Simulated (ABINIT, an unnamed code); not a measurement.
# Tellurium (P3_121): zone-centre phonons

Which modes does Tellurium (P3_121) have at the zone centre?

Program: ABINIT 10.8.3. Level of theory: DFT LDA, scalar-relativistic, plane waves, HGH norm-conserving pseudopotentials. Results are calculated unless marked as measured.

The database entry behind the starting cell differs from later determinations by our own check (inner coordinate of an old entry), so it need not match the best structure at ambient conditions.

## (1) The starting structure

The structure is trigonal, space group P3_121 (No. 152). The conventional cell has a = 4.273 Å, b = 4.273 Å, c = 5.929 Å, α = 90.00°, β = 90.00°, γ = 120.00°. Te has 2 Te at 2.90 Å nearest.

## (2) Relaxation

The harmonic expansion needs vanishing forces, and a free crystal bears no stress, so cell and atoms are brought to rest. Stress is more sensitive to the basis than forces are: the last 3 Ha under the cutoff are smoothed with ecutsm, and the cutoff is raised above that of the later runs.

The starting cell comes from a relaxation made beforehand in the unnamed code (LDA, PseudoDojo NC).

relax.abi

```
# relaxation
ionmov 2
optcell 2
dilatmx 1.08
ntime 40
tolmxf 1.0d-05
tolvrs 1.0d-14
prtwf 0
prtden 0
chksymtnons 0

# basis, mesh and filling
ecut 26.0
ecutsm 3.0
ixc 7
ngkpt 9 9 6
nshiftk 1
shiftk 0.0 0.0 0.0
istwfk *1
occopt 7
tsmear 0.01
nband 15
nstep 100
diemac 1000000.0
prtebands 0
prtgsr 0
useylm 1

# cell and atoms
acell 3*1.0 Angstrom
rprim 
    4.273184352 0.0 0.0
    -2.136592176 3.700686204 0.0
    0.0 0.0 5.928531933
ntypat 1
znucl 52
natom 3
typat 1 1 1
xred 
    0.2867475254 0.0 1/3
    0.0 0.2867475254 2/3
    0.7132524746 0.7132524746 0.0
pp_dirpath "./pseudo"
pseudos "Te.hgh"
```

Started as:

```bash
> OMP_NUM_THREADS=1 mpirun -n 4 abinit relax.abi > relax.log
```

Numbers of over 12 decimals in the logs are rounded to 6 here.

relax.abo, the main output file:

```text
[banners, grids, parts of the stress and lines that vanish by symmetry left out]
- input  file    -> relax.abi
- output file    -> relax.abo
- root for input  files -> relaxi
[...]
Symmetries : space group P3_1 2 1 (#152); Bravais hP (primitive hexag.)
[...]
mpw =        5076          nfft =      121500          nkpt =          62
[...]
== DATASET  1 ==================================================================
[...]
cutoff_energies: {ecut:  26.0, pawecutdg:  -1.0, }
[...]
Exchange-correlation functional for the present dataset will be:
  LDA: Perdew-Wang 92 LSD fit to Ceperley-Alder data - ixc=7
[...]
ETOT  1  -24.710835375190    -2.471E+01 4.017E-02 3.784E+01
 ETOT  2  -24.728603687855    -1.777E-02 3.730E-03 5.011E-01
 ETOT  3  -24.728646637624    -4.295E-05 1.317E-03 3.003E-02
 ETOT  4  -24.728648433819    -1.796E-06 5.731E-04 3.523E-04
 ETOT  5  -24.728648454447    -2.063E-08 1.461E-04 3.264E-06
[...]
At SCF step   10       vres2   =  2.07E-15 < tolvrs=  1.00E-14 =>converged.
[...]
sigma(1 1)= -1.62811275E-05  sigma(3 2)=  0.00000000E+00
  sigma(2 2)= -1.62811279E-05  sigma(3 1)=  0.00000000E+00
  sigma(3 3)= -1.42850879E-05  sigma(2 1)=  0.00000000E+00
[...]
convergence: {deltae:  1.350E-13, res2:  2.066E-15, residm:  8.529E-05, diffor: null, }
etotal    :  -2.47286485E+01
[...]
ETOT  1  -24.728663380153    -2.473E+01 6.319E-05 2.999E-03
[...]
At SCF step   10       vres2   =  3.86E-15 < tolvrs=  1.00E-14 =>converged.
[...]
sigma(1 1)= -1.35116957E-05  sigma(3 2)=  0.00000000E+00
  sigma(2 2)= -1.35116960E-05  sigma(3 1)=  0.00000000E+00
  sigma(3 3)= -1.04184727E-05  sigma(2 1)=  0.00000000E+00
[...]
convergence: {deltae:  7.105E-15, res2:  3.862E-15, residm:  9.517E-06, diffor: null, }
etotal    :  -2.47286636E+01
[...]
ETOT  1  -24.728689532456    -2.473E+01 3.990E-06 5.409E-02
[...]
At SCF step   11       vres2   =  4.96E-15 < tolvrs=  1.00E-14 =>converged.
[...]
sigma(1 1)= -1.69110510E-06  sigma(3 2)=  0.00000000E+00
  sigma(2 2)= -1.69110543E-06  sigma(3 1)=  0.00000000E+00
  sigma(3 3)=  5.77501337E-06  sigma(2 1)=  0.00000000E+00
[...]
convergence: {deltae: -9.948E-14, res2:  4.963E-15, residm:  3.841E-07, diffor: null, }
etotal    :  -2.47286944E+01
[...]
ETOT  1  -24.728695340036    -2.473E+01 1.448E-07 6.515E-05
[...]
At SCF step   10       vres2   =  8.30E-16 < tolvrs=  1.00E-14 =>converged.
[...]
sigma(1 1)= -1.30044382E-06  sigma(3 2)=  0.00000000E+00
  sigma(2 2)= -1.30044416E-06  sigma(3 1)=  0.00000000E+00
  sigma(3 3)=  6.04941633E-06  sigma(2 1)=  0.00000000E+00
[...]
convergence: {deltae: -1.386E-13, res2:  8.302E-16, residm:  1.677E-08, diffor: null, }
etotal    :  -2.47286953E+01
[...]
ETOT  1  -24.728703938197    -2.473E+01 1.555E-02 1.528E-02
[...]
At SCF step   11       vres2   =  3.32E-15 < tolvrs=  1.00E-14 =>converged.
[...]
sigma(1 1)=  1.81717042E-06  sigma(3 2)=  0.00000000E+00
  sigma(2 2)=  1.81717009E-06  sigma(3 1)=  0.00000000E+00
[...]
convergence: {deltae: -1.883E-13, res2:  3.324E-15, residm:  5.053E-07, diffor: null, }
etotal    :  -2.47287061E+01
[...]
ETOT  1  -24.728708286958    -2.473E+01 1.562E-02 5.555E-03
[...]
At SCF step   11       vres2   =  9.98E-16 < tolvrs=  1.00E-14 =>converged.
[...]
convergence: {deltae:  5.684E-14, res2:  9.975E-16, residm:  2.799E-05, diffor: null, }
etotal    :  -2.47287090E+01
[...]
ETOT  1  -24.728709455837    -2.473E+01 3.291E-03 1.757E-03
[...]
At SCF step   10       vres2   =  2.39E-15 < tolvrs=  1.00E-14 =>converged.
[...]
sigma(2 2)=  2.75866192E-07  sigma(3 1)=  0.00000000E+00
  sigma(3 3)=  3.65123872E-07  sigma(2 1)=  0.00000000E+00
[...]
convergence: {deltae: -1.421E-14, res2:  2.388E-15, residm:  4.213E-08, diffor: null, }
etotal    :  -2.47287096E+01
[...]
ETOT  1  -24.728709664320    -2.473E+01 3.908E-08 3.098E-05
[...]
ETOT  8  -24.728709667233    -8.882E-14 1.542E-08 1.108E-12
 ETOT  9  -24.728709667232     1.279E-13 1.193E-07 2.473E-15
 At SCF step    9       vres2   =  2.47E-15 < tolvrs=  1.00E-14 =>converged.
[...]
sigma(1 1)=  4.52881344E-09  sigma(3 2)=  0.00000000E+00
  sigma(2 2)=  4.52848159E-09  sigma(3 1)=  0.00000000E+00
  sigma(3 3)=  2.87976587E-08  sigma(2 1)=  0.00000000E+00
[...]
convergence: {deltae:  1.279E-13, res2:  2.473E-15, residm:  1.193E-07, diffor: null, }
etotal    :  -2.47287097E+01
[...]
At Broyd/MD step   8, gradients are converged :
[...]
sigma(1 1)=  4.52881344E-09  sigma(3 2)=  0.00000000E+00
  sigma(2 2)=  4.52848159E-09  sigma(3 1)=  0.00000000E+00
  sigma(3 3)=  2.87976587E-08  sigma(2 1)=  0.00000000E+00
[...]
- sigma(1 1)=  1.33242292E-04  sigma(3 2)=  0.00000000E+00
- sigma(2 2)=  1.33232528E-04  sigma(3 1)=  0.00000000E+00
- sigma(3 3)=  8.47256370E-04  sigma(2 1)=  0.00000000E+00
[...]
fcart     -7.3111509537E-06 -6.9888402095E-22 -1.2856961714E-28
           strten      4.5288134388E-09  4.5284815871E-09  2.8797658694E-08
================================================================================

[key lines of the parts left out:]
pressure_GPa:  -3.7124E-04
Total energy (etotal) [Ha]= -2.47287096672324E+01
```

The job ended after 6.1 min (4 MPI ranks of Arm Neoverse V1, shared host; 24 min of CPU time).

Relaxation path:

| step | energy less that of the first step (eV) | largest force (eV/Å) | volume (Å³) |
| --- | --- | --- | --- |
| 1 | 0.0000 | 0.0500 | 93.75 |
| 2 | -0.0004 | 0.0429 | 93.88 |
| 3 | -0.0013 | 0.0123 | 94.46 |
| 4 | -0.0013 | 0.0111 | 94.47 |
| 5 | -0.0016 | 0.0017 | 94.57 |
| 6 | -0.0016 | 0.0029 | 94.52 |
| 7 | -0.0017 | 0.0011 | 94.46 |
| 8 | -0.0017 | 0.0004 | 94.45 |

```
conventional cell, symmetrised  before  after  change
                         a (Å)   4.273  4.295  +0.5 %
                         b (Å)   4.273  4.295  +0.5 %
                         c (Å)   5.929  5.911  -0.3 %
              volume (Å³/atom)   31.25  31.48  +0.7 %
```

The relaxed structure:

```cif
data_structure
_symmetry_space_group_name_H-M 'P 1'
_symmetry_Int_Tables_number 1
_cell_length_a 4.2954
_cell_length_b 4.2954
_cell_length_c 5.9107
_cell_angle_alpha 90.000
_cell_angle_beta 90.000
_cell_angle_gamma 120.000
_cell_volume 94.45
loop_
_atom_site_label
_atom_site_type_symbol
_atom_site_fract_x
_atom_site_fract_y
_atom_site_fract_z
_atom_site_occupancy
Te1 Te 0.28862 0.00000 0.33333 1
Te2 Te 0.00000 0.28862 0.66667 1
Te3 Te 0.71138 0.71138 0.00000 1
```

This step gave:

| Item | Value |
| --- | --- |
| volume per atom | 31.48 Å³ |
| pressure | -3.71e-4 GPa |
| gap on the k-mesh | 0.02476 eV |

The volume changes by +0.7 % from the cell with which this run began.

## (3) Self-consistent run for the response

The response is built on these wavefunctions, so the potential is converged far more tightly than an energy would need. Occupations are smeared.

gs.abi

```
# ground state
tolvrs 1.0d-16
prtden 1
prtwf 1

# basis, mesh and filling
ecut 20.0
ixc 7
ngkpt 10 10 6
nshiftk 1
shiftk 0.0 0.0 0.0
istwfk *1
occopt 7
tsmear 0.01
nband 15
nstep 100
diemac 1000000.0
prtebands 0
prtgsr 0
useylm 1

# cell and atoms
acell 3*1.0 Angstrom
rprim 
    4.295422906 0.0 0.0
    -2.147711453 3.719945356 0.0
    0.0 0.0 5.910723527
ntypat 1
znucl 52
natom 3
typat 1 1 1
xred 
    0.2886213800 0.0 1/3
    0.0 0.2886213800 2/3
    0.7113786200 0.7113786200 0.0
pp_dirpath "./pseudo"
pseudos "Te.hgh"
```

Started as:

```bash
> OMP_NUM_THREADS=1 mpirun -n 4 abinit gs.abi > gs.log
```

gs.abo, the main output file:

```text
[banners, grids, parts of the stress and lines that vanish by symmetry left out]
- input  file    -> gs.abi
- output file    -> gs.abo
- root for input  files -> gsi
[...]
Symmetries : space group P3_1 2 1 (#152); Bravais hP (primitive hexag.)
[...]
mpw =        2738          nfft =       62208          nkpt =          72
[...]
== DATASET  1 ==================================================================
[...]
cutoff_energies: {ecut:  20.0, pawecutdg:  -1.0, }
[...]
Exchange-correlation functional for the present dataset will be:
  LDA: Perdew-Wang 92 LSD fit to Ceperley-Alder data - ixc=7
[...]
ETOT  1  -24.712001406572    -2.471E+01 2.367E-02 1.970E+01
 ETOT  2  -24.727990385519    -1.599E-02 1.621E-02 2.592E-01
 ETOT  3  -24.728030901553    -4.052E-05 3.157E-03 1.712E-02
 ETOT  4  -24.728032885644    -1.984E-06 2.301E-03 2.072E-04
 ETOT  5  -24.728032909504    -2.386E-08 7.428E-04 1.797E-06
[...]
ETOT 10  -24.728032909709    -9.592E-14 6.318E-05 1.280E-15
 ETOT 11  -24.728032909708     5.684E-14 3.476E-05 4.304E-18
 At SCF step   11       vres2   =  4.30E-18 < tolvrs=  1.00E-16 =>converged.
[...]
sigma(1 1)=  6.21194893E-06  sigma(3 2)=  0.00000000E+00
  sigma(2 2)=  6.21195065E-06  sigma(3 1)=  0.00000000E+00
  sigma(3 3)=  6.75757967E-06  sigma(2 1)=  0.00000000E+00
[...]
convergence: {deltae:  5.684E-14, res2:  4.304E-18, residm:  3.476E-05, diffor: null, }
etotal    :  -2.47280329E+01
[...]
sigma(1 1)=  6.21194893E-06  sigma(3 2)=  0.00000000E+00
  sigma(2 2)=  6.21195065E-06  sigma(3 1)=  0.00000000E+00
  sigma(3 3)=  6.75757967E-06  sigma(2 1)=  0.00000000E+00
[...]
- sigma(1 1)=  1.82761847E-01  sigma(3 2)=  0.00000000E+00
- sigma(2 2)=  1.82761898E-01  sigma(3 1)=  0.00000000E+00
- sigma(3 3)=  1.98814858E-01  sigma(2 1)=  0.00000000E+00
[...]
fcart      1.9823725006E-06  7.0917089018E-23  5.1427846820E-28
           strten      6.2119489280E-06  6.2119506511E-06  6.7575796686E-06
================================================================================

[key lines of the parts left out:]
pressure_GPa:  -1.8811E-01
```

It took 25 s on 4 MPI ranks; 99 s of CPU time.

Numbers from this step:

```yaml
pressure: -0.1881 GPa
gap_on_the_k_mesh: 0.2517 eV
```

The cell stands at -0.19 GPa: the relaxation ran with a smoothed and higher cutoff and on another k mesh.

(Part 1 of 2 ends here.)

[Host names and launcher messages were left out of these logs when they were recorded.]

[Logs are printed without paths, hosts, clocks, repeated set-up lines and the standing remarks that a program may print on its own settings, such as how far it seeks lower states.]

[Hosts, paths, dates, database ids (printed as entryN), source tags and the programs' standing remarks are cut or masked in the printed files.]
